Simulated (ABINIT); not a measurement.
# Quasiparticle gap of GeS (Pnma) in ABINIT

How does a plane-wave GW calculation on GeS (Pnma) run from the first input to the gap?

Method: PBE and many-body steps on it, plane waves, in ABINIT 10.8.3.

**Experimental background.**

- Gap 1.78 eV: optical gap: neutral exciton X, direct transition at Gamma, polarized along armchair; exciton binding not added; photoluminescence and reflectance contrast; 5 K; bulk crystal (“Anisotropic Optical and Vibrational Properties of GeS”, 2021, pmc:8624986).

- Gap 1.778 eV: optical gap: free neutral exciton (X) energy extrapolated to 0 K, armchair polarized, from PL; temperature-dependent photoluminescence, O'Donnell fit; 0 K; bulk crystal (about 50 nm thick flake encapsulated in h-BN) (“Optical properties of orthorhombic germanium sulfide: Unveiling the Anisotropic Nature of Wannier Exciton”, 2023, arxiv:2305.00174).

### Step 1. Set-up

It takes space group Pnma (No. 62, orthorhombic). Conventional cell: a = 10.481 Å, b = 3.646 Å, c = 4.299 Å, α = 90.00°, β = 90.00°, γ = 90.00°. Nearest to Ge lie 3 S at 2.44 to 2.45 Å. Nearest to S lie 3 Ge at 2.44 to 2.45 Å. Farther neighbours and most contacts between anions are not listed.

Structure file:

```cif
data_structure
_symmetry_space_group_name_H-M 'P 1'
_symmetry_Int_Tables_number 1
_cell_length_a 10.4810
_cell_length_b 3.6460
_cell_length_c 4.2990
_cell_angle_alpha 90.000
_cell_angle_beta 90.000
_cell_angle_gamma 90.000
_cell_volume 164.28
loop_
_atom_site_label
_atom_site_type_symbol
_atom_site_fract_x
_atom_site_fract_y
_atom_site_fract_z
_atom_site_occupancy
Ge1 Ge 0.12210 0.25000 0.12770 1
Ge2 Ge 0.37790 0.75000 0.62770 1
Ge3 Ge 0.62210 0.25000 0.37230 1
Ge4 Ge 0.87790 0.75000 0.87230 1
S5 S 0.84950 0.25000 0.50230 1
S6 S 0.65050 0.75000 0.00230 1
S7 S 0.34950 0.25000 0.99770 1
S8 S 0.15050 0.75000 0.49770 1
```

The cell and positions come from the Crystallography Open Database and are kept as given unless a step says otherwise.

### Step 2. Ground state

This step: ABINIT 10.8.3; DFT, PBE with spin-orbit coupling, plane waves, norm-conserving pseudopotentials.

The ground-state density comes first.

File run.abi:

```
acell 3*1.0 Angstrom
rprim 
  10.481000000000 0.000000000000 0.000000000000
  0.000000000000 3.646000000000 0.000000000000
  0.000000000000 0.000000000000 4.299000000000
ntypat 2
znucl 32 16
natom 8
typat 1 1 1 1 2 2 2 2
xred 
  0.122100000000 0.250000000000 0.127700000000
  0.377900000000 0.750000000000 0.627700000000
  0.622100000000 0.250000000000 0.372300000000
  0.877900000000 0.750000000000 0.872300000000
  0.849500000000 0.250000000000 0.502300000000
  0.650500000000 0.750000000000 0.002300000000
  0.349500000000 0.250000000000 0.997700000000
  0.150500000000 0.750000000000 0.497700000000
pp_dirpath "pseudos"
pseudos "Ge.upf, S.upf"
ecut 56
nspinor 2
ngkpt 2 4 4
nshiftk 1
shiftk 0 0 0
kptopt 1
chksymbreak 0
nband 128
occopt 1
tolvrs 1e-08
nstep 60
prtwf 0
optforces 0
optstress 0
indata_prefix "in"
outdata_prefix "out"
tmpdata_prefix "tmp"
```

Run with:

```console
$ OMP_NUM_THREADS=1 mpirun -n 16 abinit run.abi > log
```

Numbers of over 12 decimals in the logs are rounded to 6 here.

What it wrote:

```text
.Version 10.8.3 of ABINIT. v10.8.2 released Aug 2026.

 Symmetries : space group Pn m a (# 62); Bravais oP (primitive ortho.)
================================================================================
 Values of the parameters that define the memory need of the present run
     intxc =       0    ionmov =       0      iscf =       7    lmnmax =      14
     lnmax =      14     mgfft =     135  mpssoang =       5    mqgrid =    6673
     natom =       8  nloc_mem =       1    nspden =       1   nspinor =       2
    nsppol =       1      nsym =       8    n1xccc =    2501    ntypat =       2
    occopt =       1   xclevel =       2
-    mband =         128        mffmem =           1         mkmem =           2
       mpw =       22228          nfft =      388800          nkpt =          18
================================================================================
  Rough estimation (10% accuracy) of disk space for files :
================================================================================

--------------------------------------------------------------------------------
------------- Echo of variables that govern the present computation ------------
--------------------------------------------------------------------------------
 -outvars: echo values of preprocessed input variables --------
            acell      1.8897261259E+00  1.8897261259E+00  1.8897261259E+00 Bohr

      chksymbreak           0
             ecut      5.60000000E+01 Hartree
-          fftalg         312

              ixc     -101130
              kpt      0.00000000E+00  0.00000000E+00  0.00000000E+00
                       5.00000000E-01  0.00000000E+00  0.00000000E+00
                       0.00000000E+00  2.50000000E-01  0.00000000E+00
                       5.00000000E-01  2.50000000E-01  0.00000000E+00
                       0.00000000E+00  5.00000000E-01  0.00000000E+00
                       5.00000000E-01  5.00000000E-01  0.00000000E+00
                       0.00000000E+00  0.00000000E+00  2.50000000E-01
                       5.00000000E-01  0.00000000E+00  2.50000000E-01
                       0.00000000E+00  2.50000000E-01  2.50000000E-01
   [... 7 further rows ...]
                       0.00000000E+00  5.00000000E-01  5.00000000E-01
                       5.00000000E-01  5.00000000E-01  5.00000000E-01
         kptrlatt        2    0    0      0    4    0      0    0    4
          kptrlen      2.75597658E+01
P           mkmem           2
            natom           8
            nband         128
            ngfft         135      48      60
             nkpt          18
          nspinor           2
            nstep          60
             nsym           8
           ntypat           2
              occ      1.000000  1.000000  1.000000  1.000000  1.000000  1.000000
                       1.000000  1.000000  1.000000  1.000000  1.000000  1.000000
                       1.000000  1.000000  1.000000  1.000000  1.000000  1.000000
                       1.000000  1.000000  1.000000  1.000000  1.000000  1.000000
                       1.000000  1.000000  1.000000  1.000000  1.000000  1.000000
                       1.000000  1.000000  1.000000  1.000000  1.000000  1.000000
                       1.000000  1.000000  1.000000  1.000000  1.000000  1.000000
                       1.000000  1.000000  1.000000  1.000000  1.000000  1.000000
                       1.000000  1.000000  1.000000  1.000000  1.000000  1.000000
   [... 11 further rows ...]
                       0.000000  0.000000  0.000000  0.000000  0.000000  0.000000
                       0.000000  0.000000
        optforces           0
        optstress           0
            prtwf           0
            rprim      1.0481000000E+01  0.0000000000E+00  0.0000000000E+00
[...]
spgroup          62

           tolvrs      1.00000000E-08

             xred      1.2210000000E-01  2.5000000000E-01  1.2770000000E-01
[...]
znucl       32.00000   16.00000

================================================================================

 chkinp: Checking input parameters for consistency.

================================================================================
== DATASET  1 ==================================================================
-   mpi_nproc: 16, omp_nthreads: 1 (-1 if OMP is not activated)
-    --> not optimal distribution: autoparal keyword recommended in input file <--

--- !DatasetInfo
iteration_state: {dtset: 1, }
dimensions: {natom: 8, nkpt: 18, mband: 128, nsppol: 1, nspinor: 2, nspden: 1, mpw: 22228, }
cutoff_energies: {ecut:  56.0, pawecutdg:  -1.0, }
electrons: {nelect:   1.12000000E+02, charge:   0.00000000E+00, occopt:   1.00000000E+00, tsmear:   1.00000000E-02, }

 Real(R)+Recip(G) space primitive vectors, cartesian coordinates (Bohr,Bohr^-1):
 R(1)= 19.8062195  0.0000000  0.0000000  G(1)=  0.0504892  0.0000000  0.0000000
 R(2)=  0.0000000  6.8899415  0.0000000  G(2)=  0.0000000  0.1451391  0.0000000
 R(3)=  0.0000000  0.0000000  8.1239326  G(3)=  0.0000000  0.0000000  0.1230931
 Unit cell volume ucvol=  1.1086218E+03 bohr^3
 Angles (23,13,12)=  9.00000000E+01  9.00000000E+01  9.00000000E+01 degrees

 getcut: wavevector=  0.0000  0.0000  0.0000  ngfft= 135  48  60
         ecut(hartree)=     56.000   => boxcut(ratio)=   2.00837

[...]
ETOT  1  -1143.3600834015    -1.143E+03 7.595E-01 2.642E+04
 ETOT  2  -1154.6535989588    -1.129E+01 1.449E-01 6.798E+04
 ETOT  3  -1161.8401254236    -7.187E+00 3.449E-02 5.696E+03
 ETOT  4  -1162.2038007432    -3.637E-01 5.609E-02 3.616E+03
 ETOT  5  -1162.4548374352    -2.510E-01 2.939E-02 1.545E+03
 ETOT  6  -1162.5474994998    -9.266E-02 1.274E-02 7.821E+02
 ETOT  7  -1162.6245492981    -7.705E-02 3.361E-03 1.263E+02
 ETOT  8  -1162.6390919426    -1.454E-02 2.102E-03 2.483E+00
 ETOT  9  -1162.6393641929    -2.723E-04 7.731E-04 2.119E-02
 ETOT 10  -1162.6393674340    -3.241E-06 2.896E-03 7.364E-05
 ETOT 11  -1162.6393674404    -6.390E-09 2.829E-04 1.014E-05
 ETOT 12  -1162.6393674411    -7.515E-10 8.783E-04 9.634E-07
 ETOT 13  -1162.6393674413    -1.523E-10 6.096E-05 1.694E-08
 ETOT 14  -1162.6393674412     2.910E-11 1.599E-04 2.235E-10

 At SCF step   14       vres2   =  2.24E-10 < tolvrs=  1.00E-08 =>converged.

--- !ResultsGS
iteration_state: {dtset: 1, }
comment   : Summary of ground state results
lattice_vectors:
- [ 19.8062195,   0.0000000,   0.0000000, ]
- [  0.0000000,   6.8899415,   0.0000000, ]
- [  0.0000000,   0.0000000,   8.1239326, ]
lattice_lengths: [  19.80622,    6.88994,    8.12393, ]
lattice_angles: [ 90.000,  90.000,  90.000, ] # degrees, (23, 13, 12)
lattice_volume:   1.1086218E+03
convergence: {deltae:  2.910E-11, res2:  2.235E-10, residm:  1.599E-04, diffor:  0.000E+00, }
etotal    :  -1.16263937E+03
entropy   :   0.00000000E+00
fermie    :   1.99516406E-01
cartesian_stress_tensor: null
pressure_GPa: null
xred      :
- [  1.2210E-01,   2.5000E-01,   1.2770E-01, Ge]
- [  3.7790E-01,   7.5000E-01,   6.2770E-01, Ge]
- [  6.2210E-01,   2.5000E-01,   3.7230E-01, Ge]
- [  8.7790E-01,   7.5000E-01,   8.7230E-01, Ge]
- [  8.4950E-01,   2.5000E-01,   5.0230E-01,  S]
- [  6.5050E-01,   7.5000E-01,   2.3000E-03,  S]
- [  3.4950E-01,   2.5000E-01,   9.9770E-01,  S]
- [  1.5050E-01,   7.5000E-01,   4.9770E-01,  S]
cartesian_forces: null
force_length_stats: {min: null, max: null, mean: null, }

 Integrated electronic density in atomic spheres:
 ------------------------------------------------
 Atom  Sphere_radius  Integrated_density
[...]
================================================================================

 ----iterations are completed or convergence reached----

 Mean square residual over all n,k,spin=   19.649E-08; max=  15.987E-05
 reduced coordinates (array xred) for    8 atoms
[...]
0.877900000000      0.750000000000      0.872300000000
       0.849500000000      0.250000000000      0.502300000000
       0.650500000000      0.750000000000      0.002300000000
       0.349500000000      0.250000000000      0.997700000000
       0.150500000000      0.750000000000      0.497700000000
 rms dE/dt=  0.0000E+00; max dE/dt=  0.0000E+00; dE/dt below (all hartree)
    1       0.000000000000      0.000000000000      0.000000000000
    2       0.000000000000      0.000000000000      0.000000000000
    3       0.000000000000      0.000000000000      0.000000000000
    4       0.000000000000      0.000000000000      0.000000000000
    5       0.000000000000      0.000000000000      0.000000000000
    6       0.000000000000      0.000000000000      0.000000000000
    7       0.000000000000      0.000000000000      0.000000000000
    8       0.000000000000      0.000000000000      0.000000000000

 cartesian coordinates (angstrom) at end:
[...]
4      9.201270     2.734500     3.750018
    5      8.903609     0.911500     2.159388
    6      6.817890     2.734500     0.0098877
    7      3.663110     0.911500     4.289112
    8      1.577390     2.734500     2.139612
 length scales=  1.889726125908  1.889726125908  1.889726125908 bohr
              =  1.000000000000  1.000000000000  1.000000000000 angstroms
 prteigrs : about to open file out_EIG
 Fermi (or HOMO) energy (hartree) =   0.19952   Average Vxc (hartree)=  -0.37533
 Eigenvalues (hartree) for nkpt=  18  k points:
 kpt#   1, nband=128, wtk=  0.03125, kpt=  0.0000  0.0000  0.0000 (reduced coord)
  -5.80834   -5.80834   -5.80834   -5.80834   -5.80834   -5.80834   -5.80834   -5.80834
  -3.97218   -3.97218   -3.97218   -3.97218   -3.97218   -3.97218   -3.97218   -3.97218
  -3.81568   -3.81568   -3.81568   -3.81568   -3.81568   -3.81568   -3.81568   -3.81568
  -3.81445   -3.81445   -3.81444   -3.81444   -3.81444   -3.81444   -3.81444   -3.81444
  -0.71019   -0.71019   -0.71017   -0.71017   -0.71012   -0.71012   -0.71009   -0.71009
  -0.70868   -0.70868   -0.70863   -0.70863   -0.70853   -0.70853   -0.70847   -0.70847
  -0.68909   -0.68909   -0.68905   -0.68905   -0.68898   -0.68898   -0.68894   -0.68894
  -0.68785   -0.68785   -0.68778   -0.68778   -0.68770   -0.68770   -0.68758   -0.68758
  -0.68703   -0.68703   -0.68697   -0.68697   -0.68687   -0.68687   -0.68678   -0.68678
  -0.33772   -0.33772   -0.32360   -0.32360   -0.27865   -0.27865   -0.25481   -0.25481
  -0.09574   -0.09574   -0.07269   -0.07269   -0.01342   -0.01342    0.01118    0.01118
   0.02030    0.02030    0.04975    0.04975    0.05955    0.05955    0.06804    0.06804
   0.07131    0.07131    0.08536    0.08536    0.11792    0.11792    0.12401    0.12401
   0.13832    0.13832    0.16828    0.16828    0.16862    0.16862    0.19952    0.19952
   0.24087    0.24087    0.29431    0.29431    0.30198    0.30198    0.31187    0.31187
   0.31515    0.31515    0.32503    0.32503    0.34523    0.34523    0.37316    0.37316
 prteigrs : prtvol=0 or 1, do not print more k-points.

--- !EnergyTerms
iteration_state     : {dtset: 1, }
comment             : Components of total free energy in Hartree
kinetic             :  5.50534293140654E+02
hartree             :  5.12834221012405E+02
xc                  : -1.22736161202852E+02
Ewald energy        : -5.08470823781439E+02
psp_core            :  1.28096313943929E+01
local_psp           : -1.32568217256916E+03
non_local_psp       : -2.81928355435234E+02
total_energy        : -1.16263936744123E+03
total_energy_eV     : -3.16370288922263E+04
band_energy         : -1.67622991132382E+02

== END DATASET(S) ==============================================================
================================================================================

 -outvars: echo values of variables after computation  --------
           etotal     -1.1626393674E+03
            nband         128
             nkpt          18
          spgroup          62
 [... the other variables as echoed above ...]

 Calculation completed.
```

The job ended after 23 min (16 MPI ranks of Arm Neoverse V2, shared host; peak memory 4.5 GiB).

This step gave:

```yaml
total_energy: -31637.0289 eV
gap: 1.125 eV
k_of_the_valence_top: 0, 0, 0
k_of_the_conduction_bottom: 0, 0, 0
least_direct_gap: 1.125 eV
```

The gap is direct, at Γ.

### Step 3. Empty states on the mesh, 1×2×2 mesh, 298 bands

The sums over transitions need many empty states on a uniform mesh; this step solves for them.

Changes to run.abi since step 2:

```diff
@@ -22,3 +22,3 @@
 nspinor 2
-ngkpt 2 4 4
+ngkpt 1 2 2
 nshiftk 1
@@ -27,9 +27,10 @@
 chksymbreak 0
-nband 128
-occopt 1
-tolvrs 1e-08
+iscf -2
+irdden 1
+istwfk *1
+nband 298
+nbdbuf 26
+tolwfr 1e-09
 nstep 60
-prtwf 0
-optforces 0
-optstress 0
+prtvol 0
 indata_prefix "in"
```

Run with:

```console
$ OMP_NUM_THREADS=4 mpirun -n 4 abinit run.abi > log
```

What it wrote:

```text
.Version 10.8.3 of ABINIT. v10.8.2 released Aug 2026.

 Symmetries : space group Pn m a (# 62); Bravais oP (primitive ortho.)
[... echo of the input left out ...]
== DATASET  1 ==================================================================
-   mpi_nproc: 4, omp_nthreads: 4 (-1 if OMP is not activated)

--- !DatasetInfo
iteration_state: {dtset: 1, }
dimensions: {natom: 8, nkpt: 4, mband: 298, nsppol: 1, nspinor: 2, nspden: 1, mpw: 22228, }
cutoff_energies: {ecut:  56.0, pawecutdg:  -1.0, }
electrons: {nelect:   1.12000000E+02, charge:   0.00000000E+00, occopt:   1.00000000E+00, tsmear:   1.00000000E-02, }

 Real(R)+Recip(G) space primitive vectors, cartesian coordinates (Bohr,Bohr^-1):
 R(1)= 19.8062195  0.0000000  0.0000000  G(1)=  0.0504892  0.0000000  0.0000000
 R(2)=  0.0000000  6.8899415  0.0000000  G(2)=  0.0000000  0.1451391  0.0000000
 R(3)=  0.0000000  0.0000000  8.1239326  G(3)=  0.0000000  0.0000000  0.1230931
 Unit cell volume ucvol=  1.1086218E+03 bohr^3
 Angles (23,13,12)=  9.00000000E+01  9.00000000E+01  9.00000000E+01 degrees

 getcut: wavevector=  0.0000  0.0000  0.0000  ngfft= 135  48  60
         ecut(hartree)=     56.000   => boxcut(ratio)=   2.00837

--- Pseudopotential description ------------------------------------------------
- Ge Generated using ONCVPSP code by D. R. Hamann
- 32.00000  22.00000  180506                  znucl, zion, pspdat
12 -101130 2 -1 1578                          pspcod,pspxc,lmax,lloc,mmax
     nproj     2     3     2     0
     spin-orbit psp
        nprojso     4     3     0
  pspatm : epsatm=   22.67720026
         --- l  ekb(1:nproj) -->
             0   -1.785509    4.435506
             1   -6.570583   -1.730740   -0.000030
             2  -11.322628   -4.033385
  spin-orbit 1    0.229677    0.085710   -0.001280   -0.000032
  spin-orbit 2    0.020364    0.012455   -0.000127
 pspatm: atomic psp has been read  and splines computed

- S Generated using ONCVPSP code by D. R. Hamann
- 16.00000   6.00000  180416                  znucl, zion, pspdat
12 -101130 2 -1 1146                          pspcod,pspxc,lmax,lloc,mmax
     nproj     2     3     2     0
     spin-orbit psp
        nprojso     3     3     0
  pspatm : epsatm=    9.02154350
         --- l  ekb(1:nproj) -->
             0    0.574336    6.763597
             1    3.228904    0.888476    0.000329
[...]
spin-orbit 1    0.096764   -0.027776    0.009511
  spin-orbit 2    0.001615    0.000361   -0.000189
 pspatm: atomic psp has been read  and splines computed

--------------------------------------------------------------------------------

================================================================================
 prteigrs : about to open file out_EIG
 Non-SCF case, kpt    1 (  0.00000  0.00000  0.00000), residuals and eigenvalues=
  6.73E-10  8.05E-10  6.82E-10  8.23E-10  6.55E-10  8.51E-10  7.20E-10  7.99E-10
  3.23E-10  3.73E-10  3.10E-10  3.87E-10  2.98E-10  3.94E-10  2.92E-10  3.47E-10
  2.68E-10  3.26E-10  3.07E-10  3.88E-10  1.85E-10  2.99E-10  3.01E-10  3.32E-10
[...]
3.61E-05  1.06E-04
 -5.8083E+00 -5.8083E+00 -5.8083E+00 -5.8083E+00 -5.8083E+00 -5.8083E+00
 -5.8083E+00 -5.8083E+00 -3.9722E+00 -3.9722E+00 -3.9722E+00 -3.9722E+00
 -3.9722E+00 -3.9722E+00 -3.9722E+00 -3.9722E+00 -3.8157E+00 -3.8157E+00
[...]
1.3580E+00  1.3580E+00  1.3602E+00  1.3602E+00  1.3663E+00  1.3663E+00
  1.3734E+00  1.3734E+00  1.3771E+00  1.3771E+00  1.3821E+00  1.3821E+00
  1.3897E+00  1.3899E+00  1.4002E+00  1.4029E+00
 prteigrs : prtvol=0 or 1, do not print more k-points.

--- !ResultsGS
iteration_state: {dtset: 1, }
comment   : Summary of ground state results
lattice_vectors:
- [ 19.8062195,   0.0000000,   0.0000000, ]
- [  0.0000000,   6.8899415,   0.0000000, ]
- [  0.0000000,   0.0000000,   8.1239326, ]
lattice_lengths: [  19.80622,    6.88994,    8.12393, ]
lattice_angles: [ 90.000,  90.000,  90.000, ] # degrees, (23, 13, 12)
lattice_volume:   1.1086218E+03
convergence: {deltae:  0.000E+00, res2:  0.000E+00, residm:  9.985E-10, diffor:  0.000E+00, }
etotal    :  -1.16263937E+03
entropy   :   0.00000000E+00
fermie    :   1.99516406E-01
cartesian_stress_tensor: null
pressure_GPa: null
xred      :
- [  1.2210E-01,   2.5000E-01,   1.2770E-01, Ge]
- [  3.7790E-01,   7.5000E-01,   6.2770E-01, Ge]
- [  6.2210E-01,   2.5000E-01,   3.7230E-01, Ge]
- [  8.7790E-01,   7.5000E-01,   8.7230E-01, Ge]
- [  8.4950E-01,   2.5000E-01,   5.0230E-01,  S]
- [  6.5050E-01,   7.5000E-01,   2.3000E-03,  S]
- [  3.4950E-01,   2.5000E-01,   9.9770E-01,  S]
- [  1.5050E-01,   7.5000E-01,   4.9770E-01,  S]
cartesian_forces: null
force_length_stats: {min: null, max: null, mean: null, }

 Integrated electronic density in atomic spheres:
 ------------------------------------------------
 Atom  Sphere_radius  Integrated_density
[...]
================================================================================

 ----iterations are completed or convergence reached----

 Mean square residual over all n,k,spin=   49.785E-11; max=  99.845E-11
 reduced coordinates (array xred) for    8 atoms
[...]
0.349500000000      0.250000000000      0.997700000000
       0.150500000000      0.750000000000      0.497700000000

 cartesian coordinates (angstrom) at end:
[...]
7      3.663110     0.911500     4.289112
    8      1.577390     2.734500     2.139612
 length scales=  1.889726125908  1.889726125908  1.889726125908 bohr
              =  1.000000000000  1.000000000000  1.000000000000 angstroms
 prteigrs : about to open file out_EIG
 Eigenvalues (hartree) for nkpt=   4  k points:
 kpt#   1, nband=298, wtk=  0.25000, kpt=  0.0000  0.0000  0.0000 (reduced coord)
[...]
1.35338    1.35338    1.35795    1.35795    1.36019    1.36019    1.36631    1.36631
   1.37336    1.37337    1.37707    1.37707    1.38208    1.38209    1.38970    1.38986
   1.40025    1.40294
 prteigrs : prtvol=0 or 1, do not print more k-points.

== END DATASET(S) ==============================================================
================================================================================

 -outvars: echo values of variables after computation  --------
            nband         298
             nkpt           4
          spgroup          62
 [... the other variables as echoed above ...]

 Calculation completed.
```

The job ended after 9 min (4 MPI ranks; peak memory 1.4 GiB; 69 min of CPU time).

This step gave:

```yaml
gap: 1.125 eV
k_of_the_valence_top: 0, 0, 0
k_of_the_conduction_bottom: 0, 0, 0
least_direct_gap: 1.125 eV
k_points_computed: 4
lowest_point_of_the_top_converged_band_above_the_valence_top: 27.79 eV
```

On this mesh the gap is 1.125 eV.

(Part 1 of 2 ends here.)

[Paths, hosts, dates, memory and timing lines, banners, echoed tables and standing remarks are left out of the program output.]

[Logs are printed without paths, hosts, clocks, repeated set-up lines and the standing remarks that a program may print on its own settings, such as how far it seeks lower states.]

[Runs of the session that timed out or met a known fault of the program may be left out.]

[Hosts, paths, dates, database ids (printed as entryN), source tags and the programs' standing remarks are cut or masked in the printed files.]

[G0W0 gaps are taken among the corrected bands and points alone; a level outside them can change the order at an edge.]

[Where the unnamed code stands beside ABINIT at settings called matched, ABINIT's density can come from a denser mesh and the files from another edition; pairs whose starting gaps differed by over 0.03 eV were left out, so agreement reads better than it is.]
